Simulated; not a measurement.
# MgIn2S4 (Fd-3m): band gap by G0W0 on PBEsol, part 2 of 2

Wanted: the gap of MgIn2S4 (Fd-3m) with a many-body correction, and the time that it takes.

PBEsol, then G0W0 on it, plane waves, PAW. Known limits of the many-body steps: finite bands, screening cutoff and k mesh; no spin-orbit coupling in G0W0; d shells not analysed.

So far. Step 2 (Bands along the symmetry lines): Over mesh and path the gap is 1.839 eV, direct, at k = Γ. Step 3 (The quasiparticle correction): Over all 3 irreducible mesh points the G0W0 gap is 2.874 eV, direct, at k = Γ. The PBEsol gap of this run on the mesh is 1.821 eV. The two states that bound the G0W0 gap lie that far apart at the start, so the correction of the gap is 2.874 − 1.821 = +1.053 eV.

In doubt: masses and optical values from hybrid runs of this build are listed as unsure (in some of the runs), which bears on the screening that GW takes from such a start.

### 4. Spin-orbit coupling

This run has two-component orbitals with spin-orbit coupling.

This step: DFT, PBEsol with spin-orbit coupling, plane waves, PAW.

input.yaml reads:

```yaml
crystal:
  lattice:
    - [0.0, 5.3435, 5.3435]
    - [5.3435, 0.0, 5.3435]
    - [5.3435, 5.3435, 0.0]
  atoms:
    - { symbol: Mg, position: [0.0, 0.0, 0.0] }
    - { symbol: Mg, position: [0.25, 0.25, 0.25] }
    - { symbol: In, position: [0.625, 0.625, 0.625] }
    - { symbol: In, position: [0.125, 0.625, 0.625] }
    - { symbol: In, position: [0.625, 0.625, 0.125] }
    - { symbol: In, position: [0.625, 0.125, 0.625] }
    - { symbol: S, position: [0.384, 0.384, 0.384] }
    - { symbol: S, position: [0.402, 0.866, 0.866] }
    - { symbol: S, position: [0.384, 0.384, 0.848] }
    - { symbol: S, position: [0.866, 0.402, 0.866] }
    - { symbol: S, position: [0.848, 0.384, 0.384] }
    - { symbol: S, position: [0.866, 0.866, 0.866] }
    - { symbol: S, position: [0.384, 0.848, 0.384] }
    - { symbol: S, position: [0.866, 0.866, 0.402] }
kpoints:
  mp_grid: { grid: [4, 4, 4] }
  band_path:
    path:
      - [0.0, 0.0, 0.0]
      - [0.5, 0.0, 0.5]
      - [0.625, 0.25, 0.625]
      - [0.375, 0.375, 0.75]
      - [0.5, 0.5, 0.5]
      - [0.5, 0.25, 0.75]
    npoints: 1
hamiltonian:
  xc: pbesol
scf:
  occupations: { method: fixed }
  n_extra_bands: 16
magnetization:
  noncollinear: true
  spin_orbit: true
output:
  eigenvalues: true
```

On the command line:

```sh
$ dft run input.yaml --threads 3 --pin off --max-ram 64512MiB --backend cuda --events-out ev --progress --plain --runs-dir out --devices 1 --max-vram 24GiB  # rebuilt from the run's record
```

Numbers of over 12 decimals in the logs are rounded to 6 here.

Output:

```text
[...]
GPUs: using 1 of 1 available (devices: 1).
[...]
non-collinear run that drives no moment, with spin-orbit: no starting moment large enough to seed its density (crystal.atoms[].spin), no starting occupations that ask for one, no magnetisation constraint and no magnetic field, so the semilocal B_xc is pinned to zero
[...]
GPU FFT provider: cuFFT
GPU libraries: cuBLAS 13.8.2, cuFFT 12.4.0, cuSOLVER 12.3.4
Crystal: 14 atoms, lattice volume = 305.146 Å³
Basis set: ecut = 420 eV, 5961 PW (Γ)
Bands: 136, of which v1, the nominal top of the filled ones, is band 120 counted from 1 (119 counted from 0)
Symmetry: 48 space group operations + 48 with time reversal
[...]
k-points: 8 of 64
Projection manifold: j_resolved (fully-relativistic pseudo-atomic orbitals)
[...]
GPU buffer pool allocated for 157464 grid points (all kernels)
[...]
SCF iter   1: F=—  HF=-33025.037470 eV  |F-HF|=—  |Δ(HF+E_count)|=         —  Δρ=3.54e-2  dr2=2.99e0  dr2_m=0.00e0 (ungated)  ethr=3.10e-3  |M|=0.00e0 ∫|m|=0.00e0 μB  |m|>n=0.0e0 m-floor=0.0e0 τ_xc=0.0e0  β_m=0.30  ⟨swp⟩=5.0  Hψ=2448  notcnv=0  defer=70
[...]
spin=Noncollinear: Resta preconditioning applied to the charge; magnetization (m_x, m_y, m_z) channels mix plain (no charge-response kernel on spin).
SCF iter   2: F=—  HF=-33024.598590 eV  |F-HF|=—  |Δ(HF+E_count)|=   4.39e-1  Δρ=2.53e-2  dr2=1.51e0  dr2_m=0.00e0 (ungated)  ethr=2.49e-3  |M|=0.00e0 ∫|m|=0.00e0 μB  |m|>n=0.0e0 m-floor=0.0e0 τ_xc=0.0e0  β_m=0.64  ⟨swp⟩=1.0  Hψ=640  notcnv=0  defer=70
[...]
SCF iter   8: F=-33024.265384 eV  HF=-33024.265384 eV  |F-HF|=3.16e-9  |Δ(HF+E_count)|=   1.09e-6  Δρ=4.53e-6  dr2=7.02e-8  dr2_m=0.00e0 (ungated)  ethr=8.33e-11  |M|=0.00e0 ∫|m|=0.00e0 μB  |m|>n=0.0e0 m-floor=0.0e0 τ_xc=0.0e0  ⟨swp⟩=12.8  Hψ=2656  notcnv=0
SCF 1 converged in 8 iterations: F = -33024.265384 eV  dr2 = 7.02e-8
[...]
SCF converged after 8 iterations
Magnetization: |M| = 0.0000 μB,  M = (+0.0000, +0.0000, +0.0000) μB
Absolute magnetization: 0.0000 μB (∫|m|)
  site 0: m = (+0.0000, +0.0000, +0.0000) μB, |m| = 0.0000 μB  (R = 1.02 Å)
  site 1: m = (+0.0000, +0.0000, +0.0000) μB, |m| = 0.0000 μB  (R = 1.02 Å)
  site 2: m = (+0.0000, +0.0000, +0.0000) μB, |m| = 0.0000 μB  (R = 1.06 Å)
  site 3: m = (+0.0000, +0.0000, +0.0000) μB, |m| = 0.0000 μB  (R = 1.06 Å)
  site 4: m = (+0.0000, +0.0000, +0.0000) μB, |m| = 0.0000 μB  (R = 1.06 Å)
  site 5: m = (+0.0000, +0.0000, +0.0000) μB, |m| = 0.0000 μB  (R = 1.06 Å)
  site 6: m = (+0.0000, +0.0000, +0.0000) μB, |m| = 0.0000 μB  (R = 1.02 Å)
  site 7: m = (+0.0000, +0.0000, +0.0000) μB, |m| = 0.0000 μB  (R = 1.02 Å)
  site 8: m = (+0.0000, +0.0000, +0.0000) μB, |m| = 0.0000 μB  (R = 1.02 Å)
  site 9: m = (+0.0000, +0.0000, +0.0000) μB, |m| = 0.0000 μB  (R = 1.02 Å)
  site 10: m = (+0.0000, +0.0000, +0.0000) μB, |m| = 0.0000 μB  (R = 1.02 Å)
  site 11: m = (+0.0000, +0.0000, +0.0000) μB, |m| = 0.0000 μB  (R = 1.02 Å)
  site 12: m = (+0.0000, +0.0000, +0.0000) μB, |m| = 0.0000 μB  (R = 1.02 Å)
  site 13: m = (+0.0000, +0.0000, +0.0000) μB, |m| = 0.0000 μB  (R = 1.02 Å)
Free energy (F): -33024.265384 eV
[...]
Internal energy: -33024.265384 eV  (E = F + TS)
E sigma→0 (E₀):  -33024.265384 eV
Fermi energy:    6.138655 eV
[...]
--- Band table (eV; the first three rows and the last of 8) ---
  k-point 0: bands = [... 116 lower, 6.1387, 6.1387, 6.1387, 6.1387, 7.9589, 7.9589, 7.9698, 7.9698, ... 12 higher]
  k-point 1: bands = [... 116 lower, 6.0259, 6.0259, 6.0622, 6.0622, 8.4719, 8.4719, 8.5239, 8.5239, ... 12 higher]
  k-point 2: bands = [... 116 lower, 6.0296, 6.0296, 6.0689, 6.0689, 9.2494, 9.2494, 9.2584, 9.2584, ... 12 higher]
  k-point 7: bands = [... 116 lower, 5.8303, 5.8303, 5.8315, 5.8315, 9.7773, 9.7773, 9.7879, 9.7879, ... 12 higher]
```

It took 5.7 s on 1 × NVIDIA H100 80GB HBM3 (shared by 3 runs) with 3 threads of AMD EPYC 7R13 (Zen 3), shared host; peak memory 1.2 GiB.

Numbers from this step:

```
gap                  : 1.820 eV
valence top at       : Γ
conduction bottom at : Γ
least direct gap     : 1.820 eV
```

Over mesh and listed points the gap is 1.820 eV, direct, at k = Γ. PBEsol+SOC against PBEsol: 1.820 − 1.839 = −0.019 eV, with the same mesh, set of files (read in its fully relativistic form for the spin-orbit run) and cutoff, and both edges at the same k points. The spin-orbit run sees mesh and listed points alone, so its gap is an upper bound: the coupling can move an edge off these points, and the change over the zone, its sign included where it is small, is not known.

### 5. The runs together

Each gap is the least one over the points named; times are wall times on shared hosts, not benchmarks. A G0W0 time includes the run's own self-consistent start. Runs with listed points see these and the mesh alone, so an edge that moves elsewhere is missed. Rows marked * are further runs, not shown as steps, whose inputs differ from the G0W0 step on the same start in the columns given; solver thresholds can differ too.

| level | mesh | files, cutoff | bands summed, screening | points | gap (eV) | valence top | conduction bottom | least direct gap (eV) | time |
| --- | --- | --- | --- | --- | --- | --- | --- | --- | --- |
| PBEsol | 4×4×4 | soft_2 PAW, 420 eV | - | mesh and path | 1.839 | Γ | Γ | 1.839 | 4.7 s |
| PBEsol+SOC | 4×4×4 | soft_2 PAW, 420 eV | - | mesh and listed points | 1.820 | Γ | Γ | 1.820 | 5.7 s |
| G0W0@PBEsol* | 2×2×2 | hard PAW, 710 eV | 986, 120 eV | all 3 irreducible mesh points | 2.785 | Γ | Γ | 2.785 | 18 s |
| G0W0@PBEsol* | 2×2×2 | hard PAW, 710 eV | 2035, 200 eV | all 3 irreducible mesh points | 2.846 | Γ | Γ | 2.846 | 34 s |
| G0W0@PBEsol | 2×2×2 | hard PAW, 710 eV | 3676, 300 eV | all 3 irreducible mesh points | 2.874 | Γ | Γ | 2.874 | 79 s |
| G0W0@PBEsol* | 4×4×4 | hard PAW, 710 eV | 986, 120 eV | all 8 irreducible mesh points | 2.851 | Γ | Γ | 2.851 | 1.9 min |

### 6. Outcome

- PBEsol gap over mesh and path: 1.839 eV, direct, at k = Γ
- G0W0@PBEsol gap over all 3 irreducible mesh points: 2.874 eV, direct, at k = Γ
- PBEsol+SOC gap over mesh and listed points: 1.820 eV
- estimated limit in bands and cutoff, on this mesh: 2.909 eV
- GW settings: 2×2×2 mesh, 3600 empty bands, screening to 300 eV, hard PAW files
- known limits: finite bands, screening cutoff and k mesh; no spin-orbit coupling in G0W0; d shells not analysed

**Reading.** Over all 3 irreducible mesh points the G0W0 gap is 2.874 eV, direct, at k = Γ. The PBEsol gap of this run on the mesh is 1.821 eV. The two states that bound the G0W0 gap lie that far apart at the start, so the correction of the gap is 2.874 − 1.821 = +1.053 eV. The valence state moves by 5.965 − 6.842 = −0.877 eV and the conduction state by 8.838 − 8.663 = +0.175 eV, on the run's own scale; with 986 bands the edge states move by −0.630 and +0.334 eV, so the split between the edges depends on the bands and cutoff. Both edges that PBEsol shows over mesh and path lie at k points where levels were corrected. Levels at other points were not corrected, so a lower G0W0 gap elsewhere in the zone is not ruled out. From 986 bands and 120 eV to 3676 bands and 300 eV the gap moves by 2.874 − 2.785 = +0.089 eV (rung by rung 2.785, 2.846, 2.874 eV); bands and screening cutoff rise together, so their parts are not told apart. A line in one over the bands through the two highest rungs gives 2.874 + (2.874 − 2.846) × 2035 / (3676 − 2035) = 2.909 eV, and through the pair below 2.846 + (2.846 − 2.785) × 986 / (2035 − 986) = 2.903 eV. The two agree within 0.03 eV and the same two states bound the gap in each rung, so 2.909 eV is taken as an estimate of the limit on this mesh. With the 4×4×4 mesh in place of the 2×2×2 mesh and all else as in the G0W0@PBEsol row with 986 bands, the gap differs by 2.851 − 2.785 = +0.066 eV, and that of the start by 1.840 − 1.821 = +0.019 eV. G0W0 on other starts in this series, not shown as steps and not all at these settings: 3.372 eV on HSE06 (2×2×2, hard PAW, 2035 bands, 200 eV). PBEsol+SOC against PBEsol: 1.820 − 1.839 = −0.019 eV, with the same mesh, set of files (read in its fully relativistic form for the spin-orbit run) and cutoff, and both edges at the same k points. The spin-orbit run sees mesh and listed points alone, so its gap is an upper bound: the coupling can move an edge off these points, and the change over the zone, its sign included where it is small, is not known. What spin-orbit coupling does to the G0W0 levels was not computed, so no sum with the G0W0 gap is formed. The G0W0 runs are scalar-relativistic. One-shot GW is known to converge slowly in bands for compounds with shallow d shells. The cell holds In; the filling of the d shell and its place against the gap were not analysed here. G0W0 is shown with one set of atomic data (hard PAW), so the error from the files is not known here.

[Paths, hosts, dates, memory and timing lines, banners, echoed tables and standing remarks are left out of the program output.]

[Logs are printed without paths, hosts, clocks, repeated set-up lines and the standing remarks that a program may print on its own settings, such as how far it seeks lower states.]

[Runs of the session that timed out or met a known fault of the program may be left out.]

[Cells called generated may have been cut or substituted from an entry of the Crystallography Open Database or the Materials Project.]

[Hosts, paths, dates, database ids (printed as entryN), source tags and the programs' standing remarks are cut or masked in the printed files.]

[Where an RPA ε∞ is given, it is that of the G0W0 mesh and is not shown converged in it. Names of k-points follow the symmetry that the program found, which can be lower than the space group named. Band edges on a path are those of the sampled points; other points can move an edge, and change direct to indirect where valleys lie close.]

[Hybrid gaps are those of their k-mesh and are not shown converged in it.]
